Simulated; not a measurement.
# The substitutional impurity Ta_Ga in GaN (P6_3mc) at charge −1, part 2 of 2

One charge state (−1) of a substitutional impurity in GaN (P6_3mc), run in a cell of 72 host atoms with 1 Ga taken out and 1 Ta put in.

Plane-wave PAW DFT, r2SCAN; relaxation and single points of a defect supercell at fixed charge in a uniform background.

So far: Set-up; Relaxation, r2SCAN.

## Step 3: Single point on the relaxed structure

Level of this step: plane-wave PAW DFT, r2SCAN; single point of a charged defect supercell on the structure relaxed with r2SCAN; PAW set soft_1.

Defect states can disperse in a cell of this size, so the energy is taken again at a 2×2×2 shifted mesh, on the relaxed structure. This run also reports how far each state near the gap is spread, and the spin density at the nuclei.

The sampling is now a 2×2×2 shifted mesh.

Contents of qm1_M1.point/input.yaml:

```yaml
crystal:
  checkpoint: "../qm1_M1.relax.run"
  host: checkpoint
total_charge: -1
basis:
  ecutwfc: 500
  xc_grid: 2
hamiltonian:
  xc: r2scan
  pseudopotentials: { kind: paw, paw: { folder: soft_1 } }
kpoints:
  mp_grid: { grid: [2, 2, 2], shift: [0.5, 0.5, 0.5] }
magnetization:
  spin_polarized: true
  initial_magnetization: 1
  spin_locking: { lock_magnetization: hard }
scf:
  occupations: { method: fermi_dirac, width: 0.01 }
  max_iter: 100
output:
  forces: true
  eigenvalues: true
  charged_corrections:
    epsilon: [5.83, 5.83, 6.02]
    static_epsilon: [10.1, 10.1, 11.19]
    defect_position: [0.444444, 0.555556, 0.499553]
  eigenstates: { localisation: true }
  populations: true
  efg: {}
checkpoint:
  read: "../qm1_M1.relax.run"
  write: "../qm1_M1.point.run"
  compress: false
  write_wavefunctions: false
  write_every: 100000
```

Run with:

```bash
> dft run input.yaml --threads 4 --pin off --max-ram 15073MiB --backend cpu --events-out ev --progress --plain --runs-dir out
```

Numbers of over 12 decimals in the logs are rounded to 6 here.

Log:

```text
[...]
crystal.checkpoint: the structure is that of <dir>, a `relax` run, at its step 7: its result, under r2scan at a charge of -1 e; 72 atoms read, 0 with a starting moment; crystal.structure_sha256 for this input is
Ta: output.efg is read without spin–orbit coupling, which moves field gradients at and beside such atoms by some per cent and up to a factor of two; PAW files take it under magnetization.noncollinear and magnetization.spin_orbit
[...]
Crystal: 72 atoms, lattice volume = 818.845 Å³
Basis set: ecut = 500 eV, 20899 PW (Γ), exchange–correlation on 144×144×160 points (8 copies of the dense FFT grid, shifted against one another)
Bands: 397, of which v1, the nominal top of the filled ones, is band 325 counted from 1 (324 counted from 0)
Symmetry: 1 space group operations
[...]
k-points: 4 of 8 (time reversal used)
[...]
Stability of the state it starts from, as read at its close in the collinear treatment: not read, because the mixer in use, unlike msr1, does not test its closes by its own steps (another_mixer); its run was given moments
Starting moments: Σ|m| = 1 μB on 72 of 72 sites; this step starts from the density that it was given
[...]
SCF iter   1: F=—  HF=-156489.136198 eV  |F-HF|=—  |Δ(HF+E_count)|=         —  Δρ=2.34e-3 (↑2.34e-3 ↓1.08e-3)  dr2=1.24e-1  dr2_τ=2.24e-3  dr2_m=7.90e-3  M=1.000 μB ∫|m|=2.435 μB  β_m=1.20  ethr=1.90e-5  ⟨swp⟩=3.0  Hψ=16625  notcnv=0
[...]
spin=Collinear: Kerker preconditioning applied to the charge; magnetization (m = ρ↑ − ρ↓) channel mixes plain (no charge-response kernel on spin).
SCF iter   2: F=—  HF=-156489.145297 eV  |F-HF|=—  |Δ(HF+E_count)|=   9.10e-3  Δρ=3.48e-3 (↑3.48e-3 ↓1.13e-3)  dr2=4.42e-1  dr2_τ=3.12e-3  dr2_m=1.24e-2  M=1.000 μB ∫|m|=2.023 μB  β_m=1.20  ethr=1.90e-5  ⟨swp⟩=2.5  Hψ=6466  notcnv=0
[...]
SCF iter  14: F=-156489.133365 eV  HF=-156489.133365 eV  |F-HF|=1.80e-9  |Δ(HF+E_count)|=   2.47e-8  Δρ=1.35e-6 (↑1.23e-6 ↓1.35e-6)  dr2=3.74e-8  dr2_τ=3.16e-10  dr2_m=7.71e-10  M=1.000 μB ∫|m|=2.618 μB  ethr=1.54e-11  ⟨swp⟩=6.2  Hψ=10935  notcnv=0
SCF 1 converged in 14 iterations: F = -156489.133365 eV  dr2 = 3.74e-8
[...]
SCF iter   6: F=—  HF=-156489.133305 eV  |F-HF|=—  |Δ(HF+E_count)|=   6.29e-4  Δρ=1.12e-4 (↑1.12e-4 ↓4.87e-5)  dr2=2.02e-4  dr2_τ=6.71e-6  dr2_m=3.08e-5  M=1.000 μB ∫|m|=2.616 μB  ethr=1.54e-7  ⟨swp⟩=1.0  Hψ=9279  notcnv=0
at 1 of the mixer's solves, the last at iteration 2, it left a direction of its history that read negative out of its fit and stepped the other way along it
this state was not tested for a lower state beside it, because the mixer in use, unlike msr1, does not test its closes by its own steps (another_mixer; see scf.mixing.algorithm and scf.lower_state_search)
SCF converged after 14 iterations
Magnetization: 1.0000 μB (325.0000 up, 324.0000 down)
Absolute magnetization: 2.5957 μB (∫|ρ↑−ρ↓|, with the PAW one-centre terms)
[...]
Per-site moments (μB) at R_I (Å): [(-0.00155743, 0.801215), (0.00260903, 0.793991), (-0.014599, 0.803602), [... 69 left out ...]
Free energy (F): -156489.133365 eV
[...]
Internal energy: -156489.131145 eV  (E = F + TS)
E sigma→0 (E₀):  -156489.132255 eV
Entropy (-TS):   -0.002220 eV (-0.031 meV/atom)
Fermi energy:    13.178995 (↑ 12.860622, ↓ 13.749043) eV
[...]
--- Forces (eV/Å), atoms counted from 1 ---
  atom   1  Ga    -0.01650010    -0.00112944     0.00184073
  atom   2  Ga     0.03200004    -0.01741714     0.01923670
  [... 8 atoms left out ...]
  atom  11  N      0.08578655     0.03441569     0.04550989
  [... 1 atom left out ...]
  atom  13  Ga    -0.03393761    -0.02860410     0.03316787
  [... 20 atoms left out ...]
  atom  34  Ta     0.05518080    -0.01441095     0.04982024
  atom  35  N     -0.08209843     0.05314432    -0.00317554
  atom  36  N      0.00455665    -0.00199770     0.04714457
  atom  37  Ga     0.02440694    -0.01170908     0.01882426
  [... 2 atoms left out ...]
  atom  40  N     -0.01584144     0.02720168    -0.14045610
  [... 1 atom left out ...]
  atom  42  Ga    -0.01698133     0.07040179     0.00831534
  atom  43  N     -0.00595086    -0.09838529     0.02820593
  [... 1 atom left out ...]
  atom  45  Ga     0.00606728     0.04811810     0.02551601
  [... 27 atoms left out ...]
  max |Σ_I F_I| component: 8.07e-3 eV/Å
--- PAW observables at the nuclei: V_zz in 10²¹ V/m², potentials from the cell's mean, atoms counted from 1 ---
  [... 20 lines on atoms farther from the defect left out ...]
  atom  11  N  V_zz =    -3.137822   η = 0.1831   by run symmetry: allowed
            electrostatic potential = -518.470823 V   contact ρ = 1412.622461 e/Å³   contact ρ_s (e/Å³): all electrons -0.388017, valence -0.373478
  [... 2 lines on atoms farther from the defect left out ...]
  atom  13  Ga V_zz =    -1.206769   η = 0.6868   by run symmetry: allowed
[...]
atom  34  Ta V_zz =    +8.525136   η = 0.2071   by run symmetry: allowed
[...]
atom  35  N  V_zz =    -3.060281   η = 0.1387   by run symmetry: allowed
[...]
atom  36  N  V_zz =    +0.674011   η = 0.1021   by run symmetry: allowed
[...]
atom  37  Ga V_zz =    -1.027103   η = 0.8759   by run symmetry: allowed
[...]
atom  40  N  V_zz =    -1.600099   η = 0.0981   by run symmetry: allowed
[...]
atom  42  Ga V_zz =    -1.458064   η = 0.1869   by run symmetry: allowed
[...]
atom  43  N  V_zz =    -3.144804   η = 0.1895   by run symmetry: allowed
[...]
atom  45  Ga V_zz =    -1.219983   η = 0.6833   by run symmetry: allowed
[...]
F Makov-Payne    = n/a  (the rows are of the electrons' constant alone; dft place-levels tells what screens the charge)
[...]
--- Band table (eV; the first three rows and the last of 8) ---
[...]
[... further k-points left out ...]
--- Löwdin populations: 72 sites ---
  site symbol       q [e]    m [muB]
     0     Ga     12.1680    -0.0088
     1     Ga     12.1905     0.0066
  [... 8 atoms left out ...]
    10      N      5.7870    -0.0088
  [... 1 atom left out ...]
    12     Ga     12.1859     0.0044
  [... 20 atoms left out ...]
    33     Ta     12.0145     1.5886
    34      N      5.7870    -0.0095
    35      N      5.8278    -0.0229
    36     Ga     12.1856     0.0033
  [... 2 atoms left out ...]
    39      N      5.7953    -0.0169
  [... 1 atom left out ...]
    41     Ga     12.1924     0.0079
    42      N      5.7866    -0.0095
  [... 1 atom left out ...]
    44     Ga     12.1860     0.0039
  [... 27 atoms left out ...]
  spilling = 0.001821 (of n_electrons = 649.000000)
```

Wall time 57 min (4 threads of Arm Neoverse V1, shared host); peak memory 11 GiB.

Under r2SCAN at a 2×2×2 shifted mesh the largest force component on this structure is 0.14 eV/Å, so it isn't at rest in these settings.

States next to the filling edge at the first k-point, on the run's own zero (eigenstates.tsv). The participation number counts the atoms that a state is spread over, of 72; bands count from 0.

```
spin  band  energy (eV)  occupation  participation  largest share on  share
down   318        9.011        1.00           45.0               N51   0.04
down   319        9.059        1.00           42.2               N31   0.05
down   320        9.073        1.00           43.3               N60   0.04
down   321        9.274        1.00           46.4               N51   0.03
down   322        9.312        1.00           45.7               N55   0.03
down   323       13.469        1.00           68.8               N36   0.02
down   324       14.070        0.00           18.4              Ta34   0.20
down   325       14.174        0.00           40.6              Ta34   0.09
down   326       14.259        0.00           19.4              Ta34   0.20
down   327       14.365        0.00           28.0              Ta34   0.15
down   328       14.459        0.00            9.7              Ta34   0.30
  up   319        9.073        1.00           42.6               N31   0.05
  up   320        9.085        1.00           43.5               N60   0.05
  up   321        9.288        1.00           46.2               N51   0.03
  up   322        9.328        1.00           45.2               N55   0.03
  up   323       12.747        1.00            3.0              Ta34   0.56
  up   324       12.833        0.94            3.0              Ta34   0.56
  up   325       13.490        0.00           66.5              Ta34   0.03
  up   326       13.926        0.00           10.4              Ta34   0.28
  up   327       14.133        0.00           33.1              Ta34   0.12
  up   328       14.276        0.00           17.5              Ta34   0.21
  up   329       14.405        0.00           46.7              Ta34   0.08
```

Valence electrons by atom (Löwdin), nearest atoms first, with the excess over far atoms of the same element, which can also hold differences between inequivalent host sites (the log counts sites from 0):

```
atom  distance from the centre (Å)  electrons  excess
Ta34                          0.19     12.015       -
 N40                          1.96      5.795  -0.034
 N43                          2.10      5.787  -0.043
 N11                          2.10      5.787  -0.042
 N35                          2.10      5.787  -0.042
 N36                          3.16      5.828  -0.001
Ga45                          3.17     12.186   0.019
Ga13                          3.18     12.186   0.019
```

The largest moments in the atoms' spheres: Ta34 0.64, N36 -0.02, N19 -0.01, N3 -0.01, N67 -0.01, N24 -0.01 μB.

From the caveats of place-levels on the r2SCAN run of this state at a 2×2×2 shifted mesh, each cut to its opening words:

- charge −1 (1 μB): it parts from the run at its places by a charge that spreads by about 1.5 Å along one vector (1.4 Å or more is wide), by its potential at epsilon [5.83, 5.83, [...]
- charge −1 (1 μB): a band-filling correction moves a carrier to the host's band edge, which changes its energy by -1.930 eV
- charge −1 (1 μB): its alignment with the host at atomic sites is doubtful: the mean over the far sites moves by -0.0504 eV from their farther parts to their nearer, more than [...]
- charge −1 (1 μB): its moments are held at its close (magnetization.spin_locking), by a field of 0.305 eV a Bohr magneton, and its energy and levels are of the state that this [...]
- charge −1 (1 μB): flagged: look outside group
- charge −1 (1 μB): flagged: stability check not made

## Step 4: What came out

| Quantity | Value |
| --- | --- |
| charge | −1 |
| total moment | 1.00 μB, locked in the input |
| energy gained in the first finished relaxation of this state as set up | 2.33 eV, from the randomly displaced start |
| largest displacement from the ideal sites | 0.19 Å |
| neighbours of Ta34 | N 2.04, N 2.04, N 2.05, N 2.15, N 2.97, Ga 3.07, Ga 3.07, Ga 3.08 Å |
| move of Ta34 off its site | 0.19 Å |
| states at the filling edge | highest filled above lowest empty |

What this shows: At charge −1 the cell relaxes by 2.33 eV from its start (a figure that depends in part on that start) in its first finished relaxation; after the last one (r2SCAN) atoms stand up to 0.19 Å from the ideal sites. place-levels (r2SCAN) holds charge −1 at 1 μB, and puts (0/−1) at 2.35 eV (with band filling) (no change of the lowest state) above the valence top, with a gap of 2.35 eV. The energy fell by 2.327 eV from the randomly displaced start; against the sites as typed, Ta34 ends farthest off, by 0.19 Å, once the mean shift is taken out. Against a neutral run at the same places, place-levels reads the difference in charge as wide (1.51 Å where it is widest against the cell, wide from 1.43 Å); the carrier so read can be that of either run. Under r2SCAN at a 2×2×2 shifted mesh, the highest filled level lies above the lowest empty one, over k-points or spin channels, under a smearing of 0.01 eV. Under r2SCAN at a 2×2×2 shifted mesh, the place-levels run that reads this state adds a band-filling term of -1.93 eV, which it does where it finds carriers beyond a band edge of the host. What this leaves open: r2SCAN makes the gap too small and tends to spread out bound carriers; spin–orbit coupling, which can matter with heavy atoms, is left out; force components of up to 0.14 eV/Å remain in a run at the final settings.

[Logs are printed without paths, hosts, clocks, repeated set-up lines and the standing remarks that a program may print on its own settings, such as how far it seeks lower states.]

[Hosts, paths, dates, database ids (printed as entryN), source tags and the programs' standing remarks are cut or masked in the printed files.]

[A defect's name tells the site on which it was built; relaxed atoms can leave that site.]

[For some hosts the program warned that the k-mesh of the response run may be too coarse for force constants and the static dielectric constant; such warnings are not shown here.]
